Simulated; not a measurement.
# TaC (Fm-3m): zone-centre modes under pressure

Aim: how do the optical modes of TaC (Fm-3m) move with volume?

Method: DFT LDA, scalar-relativistic, plane waves, PAW; PAW set soft_1.

The database entry behind the starting cell differs from later determinations by our own check (0.1 to 0.3 % short, probably kX units), so it need not match the best structure at ambient conditions.

## Step 1: Starting point

Symmetry: Fm-3m, No. 225, cubic system. The conventional cell has a = 4.446 Å, b = 4.446 Å, c = 4.446 Å, α = 90.00°, β = 90.00°, γ = 90.00°. C has 6 Ta at 2.22 Å nearest. Nearest to Ta lie 6 C at 2.22 Å. Farther neighbours are not listed.

## Step 2: Bringing the structure to rest

Harmonic phonons are second derivatives at a point where the forces vanish, and they are wanted at zero stress, so atoms and cell are relaxed first.

input.yaml

```yaml
crystal:
  lattice:
    - [0.0, 2.223, 2.223]
    - [2.223, 0.0, 2.223]
    - [2.223, 2.223, 0.0]
  atoms:
    - { symbol: C, position: [0.5, 0.5, 0.5] }
    - { symbol: Ta, position: [0.0, 0.0, 0.0] }
kpoints:
  mp_grid: { grid: [16, 16, 16] }
hamiltonian:
  xc: lda
  pseudopotentials: { kind: paw, paw: { folder: soft_1 }, xc_functional: pbe }
scf:
  occupations: { method: gaussian, width: 0.1 }
output:
  forces: true
  stress: true
  eigenvalues: true
relax:
  adjacent_minimum: "off"
  f_tol: 0.005
  max_steps: 80
  cell: { stress_tol: 0.05 }
```

Run with:

```sh
> dft run input.yaml --threads 4 --pin off --max-ram 10240MiB --backend cpu --events-out ev --progress --plain --runs-dir out
```

Numbers of over 12 decimals in the logs are rounded to 6 here.

The log of the run:

```text
Engine: dft, x86_64-unknown-linux-gnu
Pseudopotentials: kind: paw
Pseudopotential: C, paw, valence charge 4, recommended cutoff 420 eV (normal), soft_1/C.paw
Pseudopotential: Ta, paw, valence charge 13, recommended cutoff 420 eV (normal), soft_1/Ta.paw
Functional definition: SPW92
  exchange = slater_x
  correlation = pw_c
Crystal: 2 atoms, lattice volume = 21.971 Å³
Basis set: ecut = 420 eV, 411 PW (Γ)
Bands: 13, of which v1, the nominal top of the filled ones, is band 9 counted from 1 (8 counted from 0)
Symmetry: 48 space group operations
Space group: Fm-3m (ITA 225), of the structure as read, at distance tolerance 2.8e-5 Å
k-points: 145 of 4096
Non-local potential: C, projectors of the file, l = 0: 2, l = 1: 2, l = 2: 1
Non-local potential: Ta, projectors of the file, l = 0: 3, l = 1: 2, l = 2: 2, l = 3: 1
PAW form: soft (Blöchl's): semilocal exchange-correlation on the pseudo side does not see the compensation charge
PAW frozen core: C, regenerated for the run's functional, and the local potential with it (the file was generated under x = pbe(κ = 0.804, μ = 0.219515), c = pbe(β = 0.066725))
PAW frozen core: Ta, regenerated for the run's functional, and the local potential with it (the file was generated under x = pbe(κ = 0.804, μ = 0.219515), c = pbe(β = 0.066725))
PAW one-centre angular grid: C, 110 points (default); XC on 64 Gauss nodes
PAW one-centre angular grid: Ta, 590 points (default); XC on 64 Gauss nodes
Initial density: superposition of atomic densities (chi_scale 0.1, normalization cell, long waves kept (reshape's long-wave potential 0.00 eV rms))
Initial wavefunctions: pseudopotential atomic-orbital guess
Functional: x = slater, c = lda
SCF iter   1: F=—  HF=-9928.614658 eV  |F-HF|=—  |Δ(HF+E_count)|=         —  Δρ=1.06e-1  dr2=3.48e0  ethr=3.10e-3  ⟨swp⟩=5.0  Hψ=9003  notcnv=0
preconditioner: auto → none  [metal: Δε(μ)=0.023 eV  Ē_g=11.019 eV  σ=0.100 eV  W_gap=0.13  n_scr=8 (ndim 8)  ℏωp=23.8 eV  f_vac=0.000  D(μ)=0.82/eV (n_scr^D=8)  sad-step TF]
SCF iter   2: F=—  HF=-9928.159799 eV  |F-HF|=—  |Δ(HF+E_count)|=   4.55e-1  Δρ=7.30e-2  dr2=1.67e0  ethr=3.10e-3  ⟨swp⟩=2.0  Hψ=3402  notcnv=0  defer=52
SCF iter   3: F=—  HF=-9927.723934 eV  |F-HF|=—  |Δ(HF+E_count)|=   4.36e-1  Δρ=4.95e-3  dr2=4.51e-3  ethr=3.10e-3  ⟨swp⟩=2.1  Hψ=3095  notcnv=0  defer=52
SCF iter   4: F=—  HF=-9927.724084 eV  |F-HF|=—  |Δ(HF+E_count)|=   1.51e-4  Δρ=7.45e-4  dr2=3.96e-5  ethr=2.65e-5  ⟨swp⟩=1.7  Hψ=3500  notcnv=0  defer=51
SCF iter   5: F=—  HF=-9927.724154 eV  |F-HF|=—  |Δ(HF+E_count)|=   7.01e-5  Δρ=1.13e-4  dr2=2.02e-6  ethr=2.33e-7  ⟨swp⟩=2.2  Hψ=3079  notcnv=0  defer=51
SCF iter   6: F=—  HF=-9927.724154 eV  |F-HF|=—  |Δ(HF+E_count)|=   8.31e-7  Δρ=4.88e-5  dr2=3.68e-7  ethr=1.19e-8  ⟨swp⟩=2.0  Hψ=3079  notcnv=0  defer=51
SCF iter   7: F=-9927.724153 eV  HF=-9927.724153 eV  |F-HF|=2.32e-8  |Δ(HF+E_count)|=   1.77e-7  Δρ=1.36e-5  dr2=2.92e-8  ethr=5.88e-10  ⟨swp⟩=6.1  Hψ=7783  notcnv=0
SCF 1 converged in 7 iterations: F = -9927.724153 eV  dr2 = 2.92e-8
  greatest PAW one-centre occupation: 0.999 electrons in one spin orbital (limit 2), on the Ta atom at site 1 (counted from 0), in its partial waves of l = 0
relax step   1: F+E_penalty+E_count = -9927.72415346 eV  Δ(F+E_penalty+E_count) = +0.000e0 eV  max|allowed force component| = 6.048e-30 eV/Å  Δτ_max = 0.0000 Å  P = -7.480 GPa  Ω = 21.971 Å³  (7 SCF iters, dr2 threshold 1.00e-7 eV, accepted)
Crystal: 2 atoms, lattice volume = 21.224 Å³
Initial density: handed on by an earlier stage of this run
Initial wavefunctions: those handed on with the density
iter 1 solved again at ethr=7.51e-5 eV; its pass at ethr=3.10e-3 eV (dr2=1.28e-2 eV) is discarded
SCF iter   1: F=—  HF=-9927.735721 eV  |F-HF|=—  |Δ(HF+E_count)|=         —  Δρ=7.02e-3  dr2=1.25e-2  ethr=7.51e-5  ⟨swp⟩=1.0  Hψ=11680  notcnv=0
preconditioner: auto → none  [metal: Δε(μ)=0.043 eV  Ē_g=10.647 eV  σ=0.100 eV  W_gap=0.24  n_scr=8 (ndim 8)  ℏωp=24.2 eV  f_vac=0.000  D(μ)=0.32/eV (n_scr^D=0)]
SCF iter   2: F=—  HF=-9927.732653 eV  |F-HF|=—  |Δ(HF+E_count)|=   3.07e-3  Δρ=2.24e-3  dr2=1.38e-3  ethr=7.38e-5  ⟨swp⟩=2.0  Hψ=2200  notcnv=0
SCF iter   3: F=—  HF=-9927.732281 eV  |F-HF|=—  |Δ(HF+E_count)|=   3.71e-4  Δρ=3.03e-4  dr2=1.52e-5  ethr=8.10e-6  ⟨swp⟩=2.0  Hψ=2241  notcnv=0
SCF iter   4: F=—  HF=-9927.732278 eV  |F-HF|=—  |Δ(HF+E_count)|=   3.39e-6  Δρ=3.66e-5  dr2=1.62e-7  ethr=8.95e-8  ⟨swp⟩=2.1  Hψ=2325  notcnv=0
iter 5 did not close the SCF: its close was put off for the readings that it lacked (scf_convergence_deferred on its scf_iter line)
SCF iter   5: F=-9927.732278 eV  HF=-9927.732278 eV  |F-HF|=2.20e-10  |Δ(HF+E_count)|=   1.13e-9  Δρ=3.35e-6  dr2=1.10e-9  ethr=9.54e-10  ⟨swp⟩=2.3  Hψ=2593  notcnv=0
SCF iter   6: F=-9927.732278 eV  HF=-9927.732278 eV  |F-HF|=2.36e-11  |Δ(HF+E_count)|=  2.20e-10  Δρ=4.02e-7  dr2=3.56e-11  ethr=6.46e-12  ⟨swp⟩=1.5  Hψ=5342  notcnv=0
SCF 2 converged in 6 iterations: F = -9927.732278 eV  dr2 = 3.56e-11
relax step   2: F+E_penalty+E_count = -9927.73227780 eV  Δ(F+E_penalty+E_count) = -8.124e-3 eV  max|allowed force component| = 1.525e-29 eV/Å  Δτ_max = 0.0000 Å  P = +4.789 GPa  Ω = 21.224 Å³  energy of the carried Pulay correction = +1.001e-3 eV  (6 SCF iters, dr2 threshold 2.00e-7 eV, accepted)
Crystal: 2 atoms, lattice volume = 21.509 Å³
iter 1 solved again at ethr=1.21e-5 eV; its pass at ethr=3.10e-3 eV (dr2=2.05e-3 eV) is discarded
SCF iter   1: F=—  HF=-9927.736509 eV  |F-HF|=—  |Δ(HF+E_count)|=         —  Δρ=2.77e-3  dr2=2.00e-3  ethr=1.21e-5  ⟨swp⟩=1.0  Hψ=10464  notcnv=0
preconditioner: auto → none  [metal: Δε(μ)=0.046 eV  Ē_g=10.485 eV  σ=0.100 eV  W_gap=0.25  n_scr=8 (ndim 8)  ℏωp=24.0 eV  f_vac=0.000  D(μ)=0.33/eV (n_scr^D=0)]
SCF iter   2: F=—  HF=-9927.736022 eV  |F-HF|=—  |Δ(HF+E_count)|=   4.86e-4  Δρ=8.90e-4  dr2=2.23e-4  ethr=1.18e-5  ⟨swp⟩=2.0  Hψ=2204  notcnv=0
SCF iter   3: F=—  HF=-9927.735962 eV  |F-HF|=—  |Δ(HF+E_count)|=   5.98e-5  Δρ=1.19e-4  dr2=2.34e-6  ethr=1.31e-6  ⟨swp⟩=2.0  Hψ=2249  notcnv=0
SCF iter   4: F=—  HF=-9927.735965 eV  |F-HF|=—  |Δ(HF+E_count)|=   2.49e-6  Δρ=1.51e-5  dr2=3.04e-8  ethr=1.38e-8  ⟨swp⟩=2.1  Hψ=2376  notcnv=0
iter 5 did not close the SCF: its close was put off for the readings that it lacked (scf_convergence_deferred on its scf_iter line)
SCF iter   5: F=-9927.735965 eV  HF=-9927.735965 eV  |F-HF|=1.27e-11  |Δ(HF+E_count)|=  4.93e-10  Δρ=1.35e-6  dr2=1.61e-10  ethr=1.79e-10  ⟨swp⟩=2.3  Hψ=2602  notcnv=0
SCF iter   6: F=-9927.735965 eV  HF=-9927.735965 eV  |F-HF|=9.09e-12  |Δ(HF+E_count)|=  6.55e-11  Δρ=1.41e-7  dr2=4.53e-12  ethr=1.00e-12  ⟨swp⟩=1.0  Hψ=5264  notcnv=0
SCF 3 converged in 6 iterations: F = -9927.735965 eV  dr2 = 4.53e-12
relax step   3: F+E_penalty+E_count = -9927.73596484 eV  Δ(F+E_penalty+E_count) = -3.687e-3 eV  max|allowed force component| = 3.090e-30 eV/Å  Δτ_max = 0.0000 Å  P = -0.160 GPa  Ω = 21.509 Å³  energy of the carried Pulay correction = +6.146e-4 eV  (6 SCF iters, dr2 threshold 2.00e-7 eV, accepted)
[...]
relax step   4: F+E_penalty+E_count = -9927.73598216 eV  Δ(F+E_penalty+E_count) = -1.733e-5 eV  max|allowed force component| = 2.564e-30 eV/Å  Δτ_max = 0.0000 Å  P = -0.003 GPa  Ω = 21.500 Å³  energy of the carried Pulay correction = +6.272e-4 eV  (6 SCF iters, dr2 threshold 6.39e-8 eV, accepted)
Initial wavefunctions: pseudopotential atomic-orbital guess (no wavefunctions were taken with the density)
iter 1 solved again at ethr=3.38e-8 eV; its pass at ethr=3.10e-3 eV (dr2=5.75e-6 eV) is discarded
SCF iter   1: F=—  HF=-9927.735420 eV  |F-HF|=—  |Δ(HF+E_count)|=         —  Δρ=6.44e-5  dr2=1.33e-7  ethr=3.38e-8  ⟨swp⟩=3.0  Hψ=14395  notcnv=0
preconditioner: auto → none  [metal: Δε(μ)=0.045 eV  Ē_g=10.499 eV  σ=0.100 eV  W_gap=0.25  n_scr=8 (ndim 8)  ℏωp=24.0 eV  f_vac=0.000  D(μ)=0.33/eV (n_scr^D=0)]
SCF iter   2: F=—  HF=-9927.735419 eV  |F-HF|=—  |Δ(HF+E_count)|=   1.71e-6  Δρ=3.14e-5  dr2=2.43e-8  ethr=7.83e-10  ⟨swp⟩=2.2  Hψ=2688  notcnv=0
SCF iter   3: F=—  HF=-9927.735419 eV  |F-HF|=—  |Δ(HF+E_count)|=   2.33e-8  Δρ=2.85e-6  dr2=1.99e-10  ethr=1.43e-10  ⟨swp⟩=2.0  Hψ=2939  notcnv=0
iter 4 did not close the SCF: its close was put off for the readings that it lacked (scf_convergence_deferred on its scf_iter line)
SCF iter   4: F=-9927.735419 eV  HF=-9927.735419 eV  |F-HF|=7.28e-12  |Δ(HF+E_count)|=  2.69e-10  Δρ=1.25e-7  dr2=1.00e-12  ethr=1.17e-12  ⟨swp⟩=1.5  Hψ=2164  notcnv=0
iter 5 did not close the SCF: its close was put off for the readings that it lacked (scf_convergence_deferred on its scf_iter line)
SCF iter   5: F=-9927.735419 eV  HF=-9927.735419 eV  |F-HF|=5.46e-12  |Δ(HF+E_count)|=  3.64e-12  Δρ=2.15e-8  dr2=3.50e-14  ethr=1.00e-12  ⟨swp⟩=1.0  Hψ=1885  notcnv=0
iter 6 did not close the SCF: its close was put off for the readings that it lacked (scf_convergence_deferred on its scf_iter line)
SCF iter   6: F=-9927.735419 eV  HF=-9927.735419 eV  |F-HF|=3.64e-12  |Δ(HF+E_count)|=  5.46e-12  Δρ=1.86e-9  dr2=5.82e-16  ethr=1.00e-12  ⟨swp⟩=1.0  Hψ=1885  notcnv=0
iter 7 did not close the SCF: its close was put off for the readings that it lacked (scf_convergence_deferred on its scf_iter line)
SCF iter   7: F=-9927.735419 eV  HF=-9927.735419 eV  |F-HF|=3.64e-12  |Δ(HF+E_count)|=  5.46e-12  Δρ=2.65e-10  dr2=1.01e-17  ethr=1.00e-12  ⟨swp⟩=1.0  Hψ=1885  notcnv=0
SCF iter   8: F=-9927.735419 eV  HF=-9927.735419 eV  |F-HF|=0.00e0  |Δ(HF+E_count)|=    0.00e0  Δρ=3.70e-11  dr2=5.77e-20  ethr=1.00e-12  ⟨swp⟩=1.8  Hψ=4749  notcnv=0
SCF 5 converged in 8 iterations: F = -9927.735419 eV  dr2 = 5.77e-20
relax step   5: F+E_penalty+E_count = -9927.73541858 eV  Δ(F+E_penalty+E_count) = +5.636e-4 eV  max|allowed force component| = 2.695e-30 eV/Å  Δτ_max = 0.0000 Å  P = -0.038 GPa  Ω = 21.500 Å³  stress off target by 3.80e-2 GPa  SCF on the basis re-selected at this cell (its energy is not comparable with the rows above)  (8 SCF iters)
basis re-selected at this cell: Δ(F+E_penalty+E_count) = +5.636e-4 eV, ΔP = -0.035 GPa vs the last step (what re-selecting the basis moved, of the pressure what is left beyond the Pulay correction that the steps carried, after the strain that the cell walked since its last selection, with what the two solves' SCF thresholds leave and, on support functions, any second-order correction that the steps lacked; it is no m [...]
SCF converged after 8 iterations
Free energy (F): -9927.735419 eV
Harris-Foulkes:  -9927.735419 eV  (|F-HF|=0.00e0)
Internal energy: -9927.733780 eV  (E = F + TS)
E sigma→0 (E₀):  -9927.734599 eV
Entropy (-TS):   -0.001639 eV (-0.819 meV/atom)
Fermi energy:    20.118850 eV
--- Per-component energies (eV) ---
  E_band       = -61.156701
  E_kinetic    = 482.742130
  E_local      = -535.250276  (includes V_loc(G=0)·N_el)
  E_nonlocal   = 18.793724
  E_hartree    = 191.595367
  E_xc         = -367.240457
  E_vxc        = -294.441614  (∫ρ·V_xc dr)
  E_paw        = -8150.312961  (= ΣΔE_a)
  E_vpaw       = -116.191521  (= ΣTr[D̂ρ^β])
  E_aug_tail   = 0.000121  (compensation charges beyond the density's cutoff)
  E_ewald      = -1568.383258
  E_core_change = 0.321830  (= ΣΔE_core)
  E_smearing   = -0.001639  (= −TS)
  E_closure    = -0.000000  (closes the sum)
  Σ components = -9927.735419   (vs F -9927.735419, Δ=0.00e0)
--- Forces (eV/Å), atoms counted from 1 ---
  atom   1  C      0.00000000     0.00000000     0.00000000
  atom   2  Ta    -0.00000000    -0.00000000     0.00000000
  max |Σ_I F_I| component: 3.55e-30 eV/Å
--- Stress (GPa, compression-positive) ---
       -0.038027       0.000000      -0.000000
        0.000000      -0.038027       0.000000
       -0.000000       0.000000      -0.038027
  P = ⅓ Tr σ = -0.0380 GPa (-0.380 kbar)
--- Band table (eV; the first three rows and the last of 145) ---
  k-point 0: bands = [... 5 lower, 18.7500, 18.7500, 18.7500, 19.6812, 19.6812, 19.6812, 20.8319, 20.8319]
  k-point 1: bands = [... 5 lower, 18.1603, 18.5112, 18.5112, 19.2818, 19.2818, 20.0436, 21.6960, 21.6960]
  k-point 2: bands = [... 5 lower, 17.1332, 17.6359, 17.6359, 19.4418, 19.4418, 20.4758, 23.0784, 23.0784]
  k-point 144: bands = [... 5 lower, 14.7698, 15.1497, 15.1497, 21.8134, 21.8134, 24.4092, 25.3255, 26.9056]
--- Relaxed structure (4 steps of the walk, 4 accepted, 1 SCFs on fresh bases) ---
  F+E_penalty+E_count = -9927.73541858 eV   max|allowed force component| = 2.695e-30 eV/Å   (the final SCF, on the basis selected at the relaxed cell)
  cell:  # Å, volume = 21.5001 Å³
    - [0, 2.207005, 2.207005]
    - [2.207005, 0, 2.207005]
    - [2.207005, 2.207005, 0]
  atoms:
    - { symbol: C, position: [0.5, 0.5, 0.5] }
    - { symbol: Ta, position: [0, 0, 0] }
```

Run time: 3.2 s. Hardware: 4 threads of AMD EPYC 7B13 (Zen 3), shared host; peak memory 0.41 GiB.

The steps of the relaxation:

```
step  energy less that of the first step (eV)  largest force component (eV/Å)  pressure (GPa)  volume (Å³)
   1                                   0.0000                          0.0000           -7.48        21.97
   2                                  -0.0081                          0.0000            4.79        21.22
   3                                  -0.0118                          0.0000           -0.16        21.51
   4                                  -0.0118                          0.0000            0.00        21.50
  5*                                  -0.0113                          0.0000           -0.04        21.50
```

Relaxation steps marked * repeat the geometry before them on a plane-wave basis chosen anew for their cell, so energy and pressure can jump there.

Forces are held to the 48 operations that the run works with; a distortion that breaks them can't arise in this run.

```
conventional cell, symmetrised  before  after  change
                         a (Å)   4.446  4.414  -0.7 %
                         b (Å)   4.446  4.414  -0.7 %
                         c (Å)   4.446  4.414  -0.7 %
              volume (Å³/atom)   10.99  10.75  -2.1 %
```

The relaxed structure:

```cif
data_structure
_symmetry_space_group_name_H-M 'P 1'
_symmetry_Int_Tables_number 1
_cell_length_a 3.1212
_cell_length_b 3.1212
_cell_length_c 3.1212
_cell_angle_alpha 60.000
_cell_angle_beta 60.000
_cell_angle_gamma 60.000
_cell_volume 21.50
loop_
_atom_site_label
_atom_site_type_symbol
_atom_site_fract_x
_atom_site_fract_y
_atom_site_fract_z
_atom_site_occupancy
C1 C 0.50000 0.50000 0.50000 1
Ta2 Ta 0.00000 0.00000 0.00000 1
```

Numbers from this step:

* pressure: -0.03803 GPa
* volume per atom: 10.75 Å³
* gap on the k-mesh: 0 eV

In this step the volume went from 10.99 to 10.75 Å³/atom.

## Step 3: Tight relaxation

Phonons need small forces and stress, so the relaxation is finished with tight tolerances on 16×16×16 k points.

input.yaml, the sections that differ from step 2:

```yaml
crystal:
  lattice:
    - [0.0, 2.2070045029, 2.2070045029]
    - [2.2070045029, 0.0, 2.2070045029]
    - [2.2070045029, 2.2070045029, 0.0]
  atoms:
    - { symbol: C, position: [0.5, 0.5, 0.5] }
    - { symbol: Ta, position: [0.0, 0.0, 0.0] }
scf:
  occupations: { method: methfessel_paxton, width: 0.2 }
output:
  forces: true
  stress: true
  eigenvalues: true
  write_density: true
  write_potential: true
  elf: true
  volumetric_format: npy
relax:
  adjacent_minimum: "off"
  f_tol: 0.001
  max_steps: 60
  cell: { stress_tol: 0.01 }
# kpoints, hamiltonian: as in step 2
```

The log of the run:

```text
[...]
Crystal: 2 atoms, lattice volume = 21.500 Å³
Basis set: ecut = 420 eV, 411 PW (Γ)
Bands: 13, of which v1, the nominal top of the filled ones, is band 9 counted from 1 (8 counted from 0)
Symmetry: 48 space group operations
[...]
k-points: 145 of 4096
[...]
k-point 144: bands = [... 5 lower, 14.7728, 15.1528, 15.1528, 21.8173, 21.8173, 24.4136, 25.3304, 26.9110]
--- Relaxed structure (3 steps of the walk, 3 accepted, 1 SCFs on fresh bases) ---
[...]
cell:  # Å, volume = 21.4965 Å³
    - [0, 2.206884, 2.206884]
    - [2.206884, 0, 2.206884]
    - [2.206884, 2.206884, 0]
  atoms:
    - { symbol: C, position: [0.5, 0.5, 0.5] }
    - { symbol: Ta, position: [0, 0, 0] }
[key lines of the parts left out:]
SCF converged after 3 iterations
Free energy (F): -9927.733795 eV
Fermi energy:    20.123755 eV
P = ⅓ Tr σ = 0.0001 GPa (0.001 kbar)
```

Wall time 2.4 s (4 threads); peak memory 0.41 GiB.

Little changed from the start: no atom moved by 0.005 Å and no cell edge by 0.1 %.

This step gave:

```yaml
pressure: 1.16e-4 GPa
```

ELF in the ac plane of the conventional cell at fractional y = 0.000, with atoms of C and Ta within 0.2 Å of it. It is the smooth field of the valence electrons, not physical close to the nuclei.

Ten even steps from '_' (0.10) to '@' (0.74), each cell a mean:
```
==%%##--##@@==::##@@====@@**
@@%%==::**@@@@@@@@%%==::**@@
++--..::==**######++--..::==
====----::::----::::::--====
@@@@##--..==####**::::++%%@@
**%%@@==--%%%%##@@**::##@@##
__**@@==++@@==..####--##@@::
::##@@====@@**==%%##--##@@==
@@@@%%==::**@@@@%%==::**@@@@
####++--..::==++--..::==**##
--::::::--========----::::--
##**::::++%%@@@@@@##--..==##
##@@**::##@@##**%%@@==--%%%%
..####--##@@::__**@@==++@@==
```
Columns run along a (4.4 Å), rows up along c (4.4 Å), edges of the conventional cell, whose origin can differ from the input's. Atoms in or near the plane, at fractional coordinates: C at (0.50, 0.00), C at (0.00, 0.50), Ta at (0.00, 0.00), Ta at (0.50, 0.50).

Valence density in the ac plane of the conventional cell at fractional y = 0.000, with atoms of C and Ta within 0.2 Å of it. It is the smooth field of the valence electrons, not physical close to the nuclei.

Ten even steps from '0' (0.3 e/Å³) to '9' (4.6 e/Å³), each cell a mean:
```
99400233210169
75100122100036
21000001000001
00000001000000
11000145300001
32101599730012
33102797951123
32101699940023
21000367510012
10000012100000
10000000000000
53000011100014
97300123210159
79511233310279
```
Columns run along a (4.4 Å), rows up along c (4.4 Å), edges of the conventional cell, whose origin can differ from the input's. Atoms in or near the plane, at fractional coordinates: C at (0.50, 0.00), C at (0.00, 0.50), Ta at (0.00, 0.00), Ta at (0.50, 0.50).

Electrostatic potential energy in the ac plane of the conventional cell at fractional y = 0.000, with atoms of C and Ta within 0.2 Å of it. With pseudopotentials it is smooth inside the atoms' cores, unlike the true potential.

Ten even steps from '0' (-48 eV) to '9' (18 eV), each cell a mean:
```
01489621489630
24699965799853
67899999999986
89999988899999
79998644579998
35997411258974
03786200148951
14896300148962
57998532469996
99999866789999
88999998999998
45799987999864
12589743599741
01489510378620
```
Columns run along a (4.4 Å; values clipped at the 3rd and 97th percentile), rows up along c (4.4 Å), edges of the conventional cell, whose origin can differ from the input's. Atoms in or near the plane, at fractional coordinates: C at (0.50, 0.00), C at (0.00, 0.50), Ta at (0.00, 0.00), Ta at (0.50, 0.50).

The forces vanish by symmetry and the pressure is 0.000 GPa, within the tolerances set. The cell now holds 10.75 Å³/atom.

(Part 1 of 2 ends here.)

[Logs are printed without paths, hosts, clocks, repeated set-up lines and the standing remarks that a program may print on its own settings, such as how far it seeks lower states.]

[Hosts, paths, dates, database ids (printed as entryN), source tags and the programs' standing remarks are cut or masked in the printed files.]
